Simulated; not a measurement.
# SnPHO3 (Cc): the gap under strain at three levels, part 2 of 5

Does the cheap functional get the change of gap under strain right for SnPHO3 (Cc)?

A semilocal functional, HSE06 and G0W0, plane waves, PAW. Known limits of the many-body steps: not at the basis limit; no spin-orbit coupling; coarse k mesh.

So far. Step 4 (Unstrained: PBE): The gap is indirect, with the least direct gap 0.20 eV higher.

## 5. Unstrained: G0W0

Now the one-shot GW correction: screening in the RPA, then the self-energy of the levels asked for. This step takes PAW set soft_1 files.

This step: G0W0 on PBE, plane waves, PAW; PAW set soft_1.

The input, input.yaml:

```yaml
crystal:
  lattice:
    - [3.53785, -6.1734, 0.0]
    - [3.53785, 6.1734, 0.0]
    - [-2.4064519505, 0.0, 4.0161146174]
  atoms:
    - { symbol: Sn, position: [0.034457787, 0.7578180679, 0.9413356354] }
    - { symbol: Sn, position: [0.7578180679, 0.034457787, 0.4413356354] }
    - { symbol: H, position: [0.4126314221, 0.3019055754, 0.8971543145] }
    - { symbol: H, position: [0.3019055754, 0.4126314221, 0.3971543145] }
    - { symbol: P, position: [0.6387356942, 0.3655891476, 0.1089279318] }
    - { symbol: P, position: [0.3655891476, 0.6387356942, 0.6089279318] }
    - { symbol: O, position: [0.7627878949, 0.6068206871, 0.4193320983] }
    - { symbol: O, position: [0.6068206871, 0.7627878949, 0.9193320983] }
    - { symbol: O, position: [0.565741676, 0.1428969581, 0.1735653793] }
    - { symbol: O, position: [0.1428969581, 0.565741676, 0.6735653793] }
    - { symbol: O, position: [0.7922946565, 0.3990404331, 0.9165546407] }
    - { symbol: O, position: [0.3990404331, 0.7922946565, 0.4165546407] }
kpoints:
  mp_grid: { grid: [2, 2, 4] }
hamiltonian:
  xc: pbe
  pseudopotentials: { kind: paw, paw: { folder: soft_1 } }
scf:
  occupations: { method: fixed }
gw:
  n_empty_bands: 659
  ecut_chi: 140
  qp_bands: [v4, c4]
  qp_kpoints: band_edges
  screening: { model: contour_deformation }
```

Run with:

```
dft run input.yaml --threads 2 --pin off --max-ram 92160MiB --backend cuda --events-out ev --progress --plain --runs-dir out --devices 1 --max-vram 13GiB
```

Numbers of over 12 decimals in the logs are rounded to 6 here.

Output:

```text
GPUs: using 1 of 1 available (devices: 1).
[...]
GPU FFT provider: cuFFT
GPU libraries: cuBLAS 13.8.2, cuFFT 12.4.0, cuSOLVER 12.3.4
Crystal: 12 atoms, lattice volume = 175.428 Å³
Basis set: ecut = 420 eV, 3423 PW (Γ)
Bands: 50, of which v1, the nominal top of the filled ones, is band 38 counted from 1 (37 counted from 0)
Symmetry: 2 space group operations
[...]
k-points: 9 of 16 (time reversal used)
[...]
GPU buffer pool allocated for 73728 grid points (all kernels)
[...]
SCF iter   1: F=—  HF=-17002.347778 eV  |F-HF|=—  |Δ(HF+E_count)|=         —  Δρ=7.79e-2  dr2=9.51e0  ethr=3.10e-3  ⟨swp⟩=5.0  Hψ=1792  notcnv=0  defer=78
[...]
SCF iter  11: F=-16999.564143 eV  HF=-16999.564143 eV  |F-HF|=4.63e-9  |Δ(HF+E_count)|=   2.28e-8  Δρ=1.78e-6  dr2=5.63e-9  ethr=1.32e-10  ⟨swp⟩=1.7  Hψ=1152  notcnv=0
SCF 1 converged in 11 iterations: F = -16999.564143 eV  dr2 = 5.63e-9
[...]
0    35      2.8024   -24.5042     4.1323   -19.1809  0.7583     1.5878     1.6115  root
     0    36      2.8931   -25.5078     4.5894   -19.7907  0.7492     1.7429     1.7654  root
     0    37      3.7139   -21.9003     2.8493   -17.8669  0.7768     2.5102     2.5299  root
     0    38      4.5495   -20.5049     1.8764   -17.5573  0.7891     3.4654     3.4783  root
     0    39      8.3218    -7.6780    -3.6081   -11.9602  0.8206     9.0008     8.9960  root
     0    40      9.5599    -9.4016    -3.7414   -13.9832  0.8050    10.4089    10.4001  root
     0    41      9.6347    -7.0274    -3.9284   -11.6751  0.8138    10.3606    10.3539  root
     0    42      9.8424    -8.6439    -3.8600   -13.3310  0.8050    10.6785    10.6694  root
[...]
8    39      8.2003    -7.5626    -3.3995   -11.5585  0.8198     8.8004     8.7967  root
     8    40      8.2003    -7.5626    -3.3995   -11.5585  0.8198     8.8004     8.7967  root
     8    41      9.5563    -8.3397    -3.8222   -12.9719  0.8105    10.3746    10.3663  root
     8    42      9.5563    -8.3397    -3.8222   -12.9719  0.8105    10.3746    10.3663  root
[key lines of the parts left out:]
SCF converged after 11 iterations
Free energy (F): -16999.564143 eV
Fermi energy:    4.549504 eV
```

It took 24 s on 1 × NVIDIA H100 80GB HBM3 (shared by 6 runs) with 2 threads of AMD EPYC 7R13 (Zen 3), shared host; peak memory 2 GiB; 31 s of CPU time.

Numbers from this step:

- bands summed: 697
- RPA ε∞ on this mesh (eigenvalues): 3.271, 3.396, 3.442
- plane waves in the screening matrix: 659
- q-points in the mesh: 16
- G0W0 gap on the mesh: 5.265 eV
- k of the valence top: 0, 0, 0
- k of the conduction bottom: 0, 0, -0.5
- starting gap on the mesh: 3.594 eV
- Z at the valence top: 0.7891
- Z at the conduction bottom: 0.8186
- least direct G0W0 gap on the computed points: 5.518 eV

The gap on the mesh goes from 3.59 eV to 5.26 eV, a correction of +1.67 eV. Between the two edge states, bare exchange in place of the xc potential would open the gap by 6.96 eV, and correlation takes back 5.29 eV. The start differs from the 3.57 eV found before because this mesh misses an edge.

## 6. Unstrained: HSE06

The screened hybrid is the usual rung above semilocal functionals: a quarter of exact exchange, cut off beyond a few ångström.

This step: DFT, HSE06, plane waves, PAW; PAW set soft_1.

Edit input.yaml of step 5 so:

```diff
@@ -20,4 +20,17 @@
   mp_grid: { grid: [2, 2, 4] }
+  band_path:
+    path:
+      - [0.0, 0.0, 0.0]
+      - [0.0, 0.0, -0.5]
+      - [-0.48091929, 0.48091929, -0.5]
+      - [0.48091929, 0.51908071, -0.5]
+      - [0.5, 0.5, -0.5]
+      - [-0.5, 0.5, 0.0]
+      - [0.0, 0.5, -0.5]
+      - [0.0, 0.5, 0.0]
+      - [0.1, 0.1, -0.1]
+      - [0.0, 0.0, -0.45]
+    npoints: 1
 hamiltonian:
-  xc: pbe
+  xc: hse06
   pseudopotentials: { kind: paw, paw: { folder: soft_1 } }
@@ -25,7 +38,8 @@
   occupations: { method: fixed }
-gw:
-  n_empty_bands: 659
-  ecut_chi: 140
-  qp_bands: [v4, c4]
-  qp_kpoints: band_edges
-  screening: { model: contour_deformation }
+  n_extra_bands: 8
+output:
+  eigenvalues: true
+  write_density: true
+  write_potential: true
+  elf: true
+  volumetric_format: npy
```

Output:

```text
[...]
GPUs: using 1 of 1 available (devices: 1).
[...]
davidson cushion auto → on  (no smearing: the cushion is to keep the highest requested band from converging to the state above it; pin scf.eigensolver.cushion to override)
[...]
GPU FFT provider: cuFFT
GPU libraries: cuBLAS 13.8.2, cuFFT 12.4.0, cuSOLVER 12.3.4
Crystal: 12 atoms, lattice volume = 175.428 Å³
Basis set: ecut = 420 eV, 3423 PW (Γ)
[...]
Fermi energy:    3.917685 eV
[...]
--- Band table (eV; the first three rows and the last of 9) ---
  k-point 0: bands = [... 34 lower, 1.6388, 1.6420, 2.8636, 3.9177, 8.7045, 10.0135, 10.0844, 10.3156, ... 4 higher]
  k-point 1: bands = [... 34 lower, 1.5684, 1.9366, 2.7127, 3.5911, 8.7006, 9.3334, 10.0831, 10.7116, ... 4 higher]
  k-point 2: bands = [... 34 lower, 1.9736, 1.9736, 2.9718, 2.9718, 8.4641, 8.4641, 10.5395, 10.5395, ... 4 higher]
  k-point 8: bands = [... 34 lower, 1.9753, 1.9753, 3.0353, 3.0353, 8.5233, 8.5233, 10.0157, 10.0157, ... 4 higher]
[key lines of the parts left out:]
Free energy (F): -17007.626372 eV
```

Wall time 36 s (1 × NVIDIA H100 80GB HBM3 (shared by 6 runs) with 2 threads); peak memory 1.3 GiB.

This step gave:

- gap: 4.535 eV
- valence top at: Γ
- conduction bottom at: k = (0.000, 0.000, -0.450)
- least direct gap: 4.787 eV

The gap stands +0.96 eV against PBE.

## 7. Hydrostatic -1.5 %: relaxing the ions

This step: DFT, PBE, plane waves, PAW; PAW set soft_1.

The cell differs from the one that the last finished run ended in (a 7.115 → 7.009 Å, b 7.115 → 7.009 Å, c 4.682 → 4.612 Å).

The input, input.yaml:

```yaml
crystal:
  lattice:
    - [3.48478225, -6.080799, 0.0]
    - [3.48478225, 6.080799, 0.0]
    - [-2.3703551712, 0.0, 3.9558728981]
  atoms:
    - { symbol: Sn, position: [0.034457787, 0.7578180679, 0.9413356354] }
    - { symbol: Sn, position: [0.7578180679, 0.034457787, 0.4413356354] }
    - { symbol: H, position: [0.4126314221, 0.3019055754, 0.8971543145] }
    - { symbol: H, position: [0.3019055754, 0.4126314221, 0.3971543145] }
    - { symbol: P, position: [0.6387356942, 0.3655891476, 0.1089279318] }
    - { symbol: P, position: [0.3655891476, 0.6387356942, 0.6089279318] }
    - { symbol: O, position: [0.7627878949, 0.6068206871, 0.4193320983] }
    - { symbol: O, position: [0.6068206871, 0.7627878949, 0.9193320983] }
    - { symbol: O, position: [0.565741676, 0.1428969581, 0.1735653793] }
    - { symbol: O, position: [0.1428969581, 0.565741676, 0.6735653793] }
    - { symbol: O, position: [0.7922946565, 0.3990404331, 0.9165546407] }
    - { symbol: O, position: [0.3990404331, 0.7922946565, 0.4165546407] }
kpoints:
  mp_grid: { grid: [4, 4, 6] }
hamiltonian:
  xc: pbe
  pseudopotentials: { kind: paw, paw: { folder: soft_1 } }
scf:
  occupations: { method: fermi_dirac, width: 0.02 }
relax:
  f_tol: 0.01
```

Output:

```text
GPUs: using 1 of 1 available (devices: 1).
[...]
GPU FFT provider: cuFFT
GPU libraries: cuBLAS 13.8.2, cuFFT 12.4.0, cuSOLVER 12.3.4
Crystal: 12 atoms, lattice volume = 167.652 Å³
Basis set: ecut = 420 eV, 3281 PW (Γ), exchange–correlation on 96×96×64 points (8 copies of the dense FFT grid, shifted against one another)
Bands: 50, of which v1, the nominal top of the filled ones, is band 38 counted from 1 (37 counted from 0)
[...]
- { symbol: H, position: [0.299069, 0.405717, 0.389916] }
    - { symbol: P, position: [0.635757, 0.365301, 0.106748] }
    - { symbol: P, position: [0.365301, 0.635757, 0.606748] }
    - { symbol: O, position: [0.762455, 0.611237, 0.419604] }
    - { symbol: O, position: [0.611237, 0.762455, 0.919604] }
    - { symbol: O, position: [0.562296, 0.140215, 0.173916] }
    - { symbol: O, position: [0.140215, 0.562296, 0.673916] }
    - { symbol: O, position: [0.792750, 0.398087, 0.913661] }
    - { symbol: O, position: [0.398087, 0.792750, 0.413661] }
[key lines of the parts left out:]
SCF converged after 2 iterations
Free energy (F): -16999.451848 eV
Fermi energy:    6.837613 eV
```

Elapsed: 30 s, on 1 × NVIDIA H100 80GB HBM3 (shared by 6 runs) with 2 threads; peak memory 0.98 GiB; 50 s of CPU time.

The steps of the relaxation:

| step | energy less that of the first step (eV) | largest force component (eV/Å) |
| --- | --- | --- |
| 1 | 0.0000 | 0.7383 |
| 2 | -0.0773 | 0.4928 |
| 3 | -0.1022 | 0.0958 |
| 4 | -0.1050 | 0.0676 |
| 5 | -0.1063 | 0.0553 |
| 6 | -0.1063 | 0.0445 |
| 7 | -0.1065 | 0.0089 |
| 8 | -0.1065 | 0.0089 |

The run keeps the 2 symmetry operations that it works with, so distortions that break them were not tested.

The atoms that moved most (Å):

| atom | dx | dy | dz | length |
| --- | --- | --- | --- | --- |
| Sn2 | 0.027 | -0.020 | 0.046 | 0.057 |
| Sn1 | 0.027 | 0.020 | 0.046 | 0.057 |
| H4 | -0.017 | -0.025 | -0.029 | 0.041 |
| H3 | -0.017 | 0.025 | -0.029 | 0.041 |
| O8 | 0.014 | -0.029 | 0.001 | 0.032 |
| O7 | 0.014 | 0.029 | 0.001 | 0.032 |
| O9 | -0.022 | 0.005 | 0.001 | 0.023 |
| O10 | -0.022 | -0.005 | 0.001 | 0.023 |

## 8. Hydrostatic -1.5 %: PBE

The input, input.yaml:

```yaml
crystal:
  lattice:
    - [3.48478225, -6.080799, 0.0]
    - [3.48478225, 6.080799, 0.0]
    - [-2.3703551712, 0.0, 3.9558728981]
  atoms:
    - { symbol: Sn, position: [0.0406051991, 0.7672293797, 0.9530248227] }
    - { symbol: Sn, position: [0.7672293797, 0.0406051991, 0.4530248227] }
    - { symbol: H, position: [0.4057167766, 0.2990692978, 0.8899163407] }
    - { symbol: H, position: [0.2990692978, 0.4057167766, 0.3899163407] }
    - { symbol: P, position: [0.6357572339, 0.3653011739, 0.1067475633] }
    - { symbol: P, position: [0.3653011739, 0.6357572339, 0.6067475633] }
    - { symbol: O, position: [0.7624552646, 0.6112370626, 0.4196043117] }
    - { symbol: O, position: [0.6112370626, 0.7624552646, 0.9196043117] }
    - { symbol: O, position: [0.5622960998, 0.1402147805, 0.1739164318] }
    - { symbol: O, position: [0.1402147805, 0.5622960998, 0.6739164318] }
    - { symbol: O, position: [0.7927502418, 0.3980874896, 0.9136605298] }
    - { symbol: O, position: [0.3980874896, 0.7927502418, 0.4136605298] }
kpoints:
  mp_grid: { grid: [4, 4, 6] }
  band_path:
    path:
      - [0.0, 0.0, 0.0]
      - [0.0, 0.0, -0.5]
      - [-0.48091929, 0.48091929, -0.5]
      - [0.48091929, 0.51908071, -0.5]
      - [0.5, 0.5, -0.5]
      - [-0.5, 0.5, 0.0]
      - [0.0, 0.5, -0.5]
      - [0.0, 0.5, 0.0]
      - [0.1, 0.1, -0.1]
      - [0.0, 0.0, -0.45]
    npoints: 1
hamiltonian:
  xc: pbe
  pseudopotentials: { kind: paw, paw: { folder: soft_1 } }
scf:
  occupations: { method: fermi_dirac, width: 0.02 }
  n_extra_bands: 8
output:
  eigenvalues: true
  forces: true
  stress: true
```

Output:

```text
[...]
GPUs: using 1 of 1 available (devices: 1).
[...]
GPU FFT provider: cuFFT
GPU libraries: cuBLAS 13.8.2, cuFFT 12.4.0, cuSOLVER 12.3.4
Crystal: 12 atoms, lattice volume = 167.652 Å³
Basis set: ecut = 420 eV, 3281 PW (Γ), exchange–correlation on 96×96×64 points (8 copies of the dense FFT grid, shifted against one another)
[...]
k-point 0: bands = [... 34 lower, 3.2742, 3.3749, 4.2288, 5.1312, 8.8183, 10.0688, 10.1762, 10.4229, ... 4 higher]
  k-point 1: bands = [... 34 lower, 3.2280, 3.4745, 4.1328, 4.9702, 8.8689, 9.7732, 10.1257, 10.7361, ... 4 higher]
  k-point 2: bands = [... 34 lower, 3.3463, 3.7373, 3.9796, 4.6598, 8.6975, 9.0154, 10.3665, 10.6997, ... 4 higher]
  k-point 33: bands = [... 34 lower, 3.6385, 3.6385, 4.3070, 4.3070, 8.6273, 8.6273, 10.0859, 10.0859, ... 4 higher]
[key lines of the parts left out:]
SCF converged after 11 iterations
Free energy (F): -16999.451848 eV
Fermi energy:    6.837628 eV
P = ⅓ Tr σ = 3.0497 GPa (30.497 kbar)
```

The job ended after 13 s (1 × NVIDIA H100 80GB HBM3 (shared by 6 runs) with 2 threads; peak memory 0.97 GiB).

This step gave:

```yaml
pressure: 3.050 GPa
gap: 3.427 eV
valence_top_at: k = (0.100, 0.100, -0.100)
conduction_bottom_at: k = (0.000, 0.000, -0.450)
least_direct_gap: 3.687 eV
```

The gap is indirect, with the least direct gap 0.26 eV higher.

## 9. Hydrostatic -1.5 %: G0W0

This step: G0W0 on PBE, plane waves, PAW; PAW set soft_1.

input.yaml, the sections that differ from step 8:

```yaml
kpoints:
  mp_grid: { grid: [2, 2, 4] }
scf:
  occupations: { method: fixed }
gw:
  n_empty_bands: 659
  ecut_chi: 140
  qp_bands: [v4, c4]
  qp_kpoints: band_edges
  screening: { model: contour_deformation }
# crystal, hamiltonian: as in step 8
# output: removed
```

Output:

```text
GPUs: using 1 of 1 available (devices: 1).
[...]
GPU FFT provider: cuFFT
GPU libraries: cuBLAS 13.8.2, cuFFT 12.4.0, cuSOLVER 12.3.4
Crystal: 12 atoms, lattice volume = 167.652 Å³
Basis set: ecut = 420 eV, 3281 PW (Γ)
Bands: 50, of which v1, the nominal top of the filled ones, is band 38 counted from 1 (37 counted from 0)
Symmetry: 2 space group operations
[...]
k-points: 9 of 16 (time reversal used)
[...]
0    42     10.4235    -8.6927    -3.9523   -13.4396  0.8042    11.2266    11.2181  root
[...]
8    39      8.6280    -7.7255    -3.4643   -11.7566  0.8181     9.1980     9.1947  root
     8    40      8.6280    -7.7255    -3.4643   -11.7566  0.8181     9.1980     9.1947  root
     8    41     10.0864    -8.4054    -3.8911   -13.0768  0.8094    10.8745    10.8667  root
     8    42     10.0864    -8.4054    -3.8911   -13.0768  0.8094    10.8745    10.8667  root
[key lines of the parts left out:]
SCF converged after 11 iterations
Free energy (F): -16999.446482 eV
Fermi energy:    5.131994 eV
```

It took 34 s on 1 × NVIDIA H100 80GB HBM3 (shared by 6 runs) with 2 threads; peak memory 2 GiB; 52 s of CPU time.

Numbers from this step:

```yaml
bands_summed: 697
rpa_eps_infinity_on_this_mesh_eigenvalues: 3.432, 3.578, 3.599
plane_waves_in_the_screening_matrix: 629
g0w0_gap_on_the_mesh: 5.043 eV
k_of_the_valence_top: 0, 0, 0
k_of_the_conduction_bottom: 0, 0, -0.5
starting_gap_on_the_mesh: 3.436 eV
least_direct_g0w0_gap_on_the_computed_points: 5.378 eV
```

The gap on the mesh goes from 3.44 eV to 5.04 eV, a correction of +1.61 eV. Between the two edge states, bare exchange in place of the xc potential would open the gap by 6.89 eV, and correlation takes back 5.29 eV.

## 10. Hydrostatic -1.5 %: HSE06

This step: DFT, HSE06, plane waves, PAW; PAW set soft_1.

Edit input.yaml of step 9 so:

```diff
@@ -20,4 +20,17 @@
   mp_grid: { grid: [2, 2, 4] }
+  band_path:
+    path:
+      - [0.0, 0.0, 0.0]
+      - [0.0, 0.0, -0.5]
+      - [-0.48091929, 0.48091929, -0.5]
+      - [0.48091929, 0.51908071, -0.5]
+      - [0.5, 0.5, -0.5]
+      - [-0.5, 0.5, 0.0]
+      - [0.0, 0.5, -0.5]
+      - [0.0, 0.5, 0.0]
+      - [0.1, 0.1, -0.1]
+      - [0.0, 0.0, -0.45]
+    npoints: 1
 hamiltonian:
-  xc: pbe
+  xc: hse06
   pseudopotentials: { kind: paw, paw: { folder: soft_1 } }
@@ -25,7 +38,4 @@
   occupations: { method: fixed }
-gw:
-  n_empty_bands: 659
-  ecut_chi: 140
-  qp_bands: [v4, c4]
-  qp_kpoints: band_edges
-  screening: { model: contour_deformation }
+  n_extra_bands: 8
+output:
+  eigenvalues: true
```

Output:

```text
[...]
GPUs: using 1 of 1 available (devices: 1).
[...]
GPU FFT provider: cuFFT
GPU libraries: cuBLAS 13.8.2, cuFFT 12.4.0, cuSOLVER 12.3.4
Crystal: 12 atoms, lattice volume = 167.652 Å³
Basis set: ecut = 420 eV, 3281 PW (Γ)
Bands: 46, of which v1, the nominal top of the filled ones, is band 38 counted from 1 (37 counted from 0)
Symmetry: 2 space group operations
[...]
k-points: 9 of 16 (time reversal used)
[...]
Fermi energy:    4.516961 eV
[...]
--- Band table (eV; the first three rows and the last of 9) ---
  k-point 0: bands = [... 34 lower, 2.1100, 2.1214, 3.3763, 4.5170, 9.2058, 10.5129, 10.6423, 10.9036, ... 4 higher]
  k-point 1: bands = [... 34 lower, 2.0431, 2.4102, 3.2051, 4.1688, 9.2075, 9.7707, 10.6792, 11.2626, ... 4 higher]
  k-point 2: bands = [... 34 lower, 2.4614, 2.4614, 3.4891, 3.4891, 8.8857, 8.8857, 11.1463, 11.1463, ... 4 higher]
  k-point 8: bands = [... 34 lower, 2.4438, 2.4438, 3.5764, 3.5764, 8.9505, 8.9505, 10.5485, 10.5485, ... 4 higher]
[key lines of the parts left out:]
Free energy (F): -17007.537692 eV
```

Run time: 30 s. Hardware: 1 × NVIDIA H100 80GB HBM3 (shared by 6 runs) with 2 threads; peak memory 1.3 GiB; 41 s of CPU time.

Numbers from this step:

| Property | Result |
| --- | --- |
| gap | 4.369 eV |
| valence top at | Γ |
| conduction bottom at | A |
| least direct gap | 4.689 eV |

The gap stands +0.94 eV against PBE.

(Continued in part 3 of 5.)

[Paths, hosts, dates, memory and timing lines, banners, echoed tables and standing remarks are left out of the program output.]

[Logs are printed without paths, hosts, clocks, repeated set-up lines and the standing remarks that a program may print on its own settings, such as how far it seeks lower states.]

[Runs of the session that timed out or met a known fault of the program may be left out.]

[Cells called generated may have been cut or substituted from an entry of the Crystallography Open Database or the Materials Project.]

[Hosts, paths, dates, database ids (printed as entryN), source tags and the programs' standing remarks are cut or masked in the printed files.]
